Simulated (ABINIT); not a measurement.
# Aluminum (Fm-3m): phonons and their coupling to the electrons, part 2 of 2

Wanted: the coupling constant λ of Aluminum (Fm-3m) at ambient pressure.

ABINIT 10.8.3; DFT PBEsol, scalar-relativistic, plane waves, PseudoDojo norm-conserving pseudopotentials.

So far, electron-phonon coupling constant: step 10 (electron-phonon sums) 0.424. Also logarithmic mean frequency weighted by the coupling (K): step 10 331. The relaxed cell has a = 4.015 Å (conventional setting).

### 11. Electron-phonon sums (continued)

Couplings of single modes at the solved wavevectors; frequencies and widths converted from Hartree. Mode couplings:

```
 q (fractions)  mode  frequency (cm⁻¹)  lambda  linewidth (GHz)
      0.25 0 0     1             114.4  0.0574              3.3
      0.25 0 0     2             114.4  0.0574              3.3
      0.25 0 0     3             233.4  0.3721            89.16
       0.5 0 0     1             145.4  0.1926             17.9
       0.5 0 0     2             145.4  0.1926             17.9
       0.5 0 0     3             320.9  0.1687            76.39
   0.25 0.25 0     1             143.5  0.1456            13.19
   0.25 0.25 0     2             143.5  0.1456            13.19
   0.25 0.25 0     3             230.8  0.2438            57.09
    0.5 0.25 0     1             179.4  0.1258             17.8
    0.5 0.25 0     2             228.6  0.1644            37.76
    0.5 0.25 0     3             303.3  0.2773            112.2
  -0.25 0.25 0     1               159  0.0282             3.14
  -0.25 0.25 0     2             216.3  0.1453            29.87
  -0.25 0.25 0     3             284.6  0.2683             95.6
     0.5 0.5 0     1             203.8  0.3765            68.79
     0.5 0.5 0     2             203.8  0.3765            68.79
     0.5 0.5 0     3             339.2  0.2681            135.7
-0.25 0.5 0.25     1             222.2   0.126            27.37
-0.25 0.5 0.25     2             276.2  0.2118            71.07
-0.25 0.5 0.25     3             276.2  0.2118            71.07
```

ω_log is not in the output file: it is worked out here from the mode couplings with the weights of the stars. The run also writes an interpolated α²F; it is smeared by 3 meV, which distorts soft spectra, and is not used here.

λ sums to 0.54 on the q mesh, where the acoustic modes at Γ count as zero, against 0.42 by tetrahedra; the strongest single coupling, 0.38, is that of mode 1 at q = (0.5 0.5 0).

### 12. Coupling on the Fermi surface

The same sum with Gaussians of 0.27 eV shows how far λ hangs on the way of summing.

Contents of eph.abi:

```
# electron-phonon driver
optdriver 7
eph_task 1
getwfk_filepath "nscfo_WFK"
getddb_filepath "all_DDB"
getdvdb_filepath "all_DVDB"
ddb_ngqpt 4 4 4
eph_intmeth 1
eph_fsmear 0.01
eph_fsewin 0.15
symdynmat 0
dipdip 0
dipquad 0
quadquad 0
ph_ngqpt 12 12 12
ph_nqshift 1
ph_qshift 0.0 0.0 0.0
ph_intmeth 1
ph_smear 3.0 meV
ph_ndivsm 8
ph_nqpath 3
ph_qpath 
    0.0 0.0 0.0
    0.5 0.0 0.5
    0.625 0.25 0.625
prtphdos 0

# basis, mesh and filling
ecut 16.0
ngkpt 24 24 24
nshiftk 1
shiftk 0.0 0.0 0.0
istwfk *1
occopt 7
tsmear 0.01
nband 6
nstep 100
diemac 1000000.0
prtebands 0
prtgsr 0

# cell and atoms
acell 5.365256007 5.365256007 5.365256007
rprim 
    0.0 0.7071067812 0.7071067812
    0.7071067812 0.0 0.7071067812
    0.7071067812 0.7071067812 0.0
ntypat 1
znucl 13
natom 1
typat 1
xred 
    0.0 0.0 0.0
pp_dirpath "./pseudo"
pseudos "Al.upf"
```

Command:

```console
$ OMP_NUM_THREADS=1 mpirun -n 2 abinit eph.abi > eph.log
```

The job ended after 2.7 min (2 MPI ranks of AMD EPYC 7R13 (Zen 3), shared host).

Numbers from this step:

| Property | Result |
| --- | --- |
| electron-phonon coupling constant | 0.4303 |
| logarithmic mean frequency weighted by the coupling | 329.7 K |

Couplings of single modes at the solved wavevectors; frequencies and widths converted from Hartree. Mode couplings:

```
 q (fractions)  mode  frequency (cm⁻¹)  lambda  linewidth (GHz)
      0.25 0 0     1             114.4  0.0638             3.67
      0.25 0 0     2             114.4  0.0638             3.67
      0.25 0 0     3             233.4  0.2415            57.87
       0.5 0 0     1             145.4  0.1295            12.03
       0.5 0 0     2             145.4  0.1295            12.03
       0.5 0 0     3             320.9  0.1915            86.72
   0.25 0.25 0     1             143.5  0.1402             12.7
   0.25 0.25 0     2             143.5  0.1402             12.7
   0.25 0.25 0     3             230.8  0.1981            46.38
    0.5 0.25 0     1             179.4  0.1148            16.24
    0.5 0.25 0     2             228.6  0.1074            24.68
    0.5 0.25 0     3             303.3  0.2333            94.37
  -0.25 0.25 0     1               159  0.0301             3.35
  -0.25 0.25 0     2             216.3  0.1415             29.1
  -0.25 0.25 0     3             284.6  0.2105               75
     0.5 0.5 0     1             203.8  0.1851            33.81
     0.5 0.5 0     2             203.8  0.1851            33.81
     0.5 0.5 0     3             339.2  0.1623            82.15
-0.25 0.5 0.25     1             222.2  0.0916            19.88
-0.25 0.5 0.25     2             276.2  0.1874            62.89
-0.25 0.5 0.25     3             276.2  0.1874            62.89
```

ω_log is not in the output file: it is worked out here from the mode couplings with the weights of the stars. The run also writes an interpolated α²F; it is smeared by 3 meV, which distorts soft spectra, and is not used here.

λ sums to 0.43 on the q mesh, where the acoustic modes at Γ count as zero, against 0.42 by tetrahedra; the strongest single coupling, 0.24, is that of mode 3 at q = (0.25 0 0).

### 13. The ways of summing compared

On a dense enough mesh, tetrahedra and narrow Gaussians give the same coupling.

λ by way of summing:

```
Fermi-surface sums  lambda (q mesh)  ω_log (K)  CPU time (s)
        tetrahedra           0.4239      331.1         158.9
 Gaussian 0.005 Ha           0.5407      331.9         287.3
  Gaussian 0.01 Ha           0.4303      329.7         318.2
```

An estimate of Tc was made after this but is left out: it hangs exponentially on λ, which these sums or this cell don't settle.

On the q mesh λ spans 0.42 to 0.54, so the value hangs on the way of summing and is not settled.

### 14. Outcome

```json
{"space group after relaxation": "Fm-3m", "volume per atom": "16.2 Å³", "q mesh": "4×4×4", "lowest mode on the q mesh (acoustic ones at the zone centre apart)": "114.4 cm⁻¹", "zero-point energy per atom": "40.0 meV", "heat capacity at 300 K": "22.7 J/(mol atoms K)", "vibrational entropy at 300 K": "26.6 J/(mol atoms K)", "electron-phonon coupling constant": "0.424", "logarithmic mean frequency weighted by the coupling": "331.1 K", "density of states at the Fermi level": "0.377 states/eV/cell", "imaginary modes on the q mesh": "none"}
```

In words: These meshes don't fix the electron-phonon coupling of Aluminum (Fm-3m): λ on the q mesh runs from 0.42 to 0.54 with the way of summing. Aluminum (Fm-3m) is dynamically stable on the 4×4×4 mesh; its spectrum reaches 339 cm⁻¹. These are harmonic frequencies at zero temperature: anharmonic shifts and linewidths and thermal expansion are left out. In a metal the frequencies hang on the k mesh and the smearing, most of all near Kohn anomalies.

[Host names and launcher messages were left out of these logs when they were recorded.]

[Logs are printed without paths, hosts, clocks, repeated set-up lines and the standing remarks that a program may print on its own settings, such as how far it seeks lower states.]

[Hosts, paths, dates, database ids (printed as entryN), source tags and the programs' standing remarks are cut or masked in the printed files.]
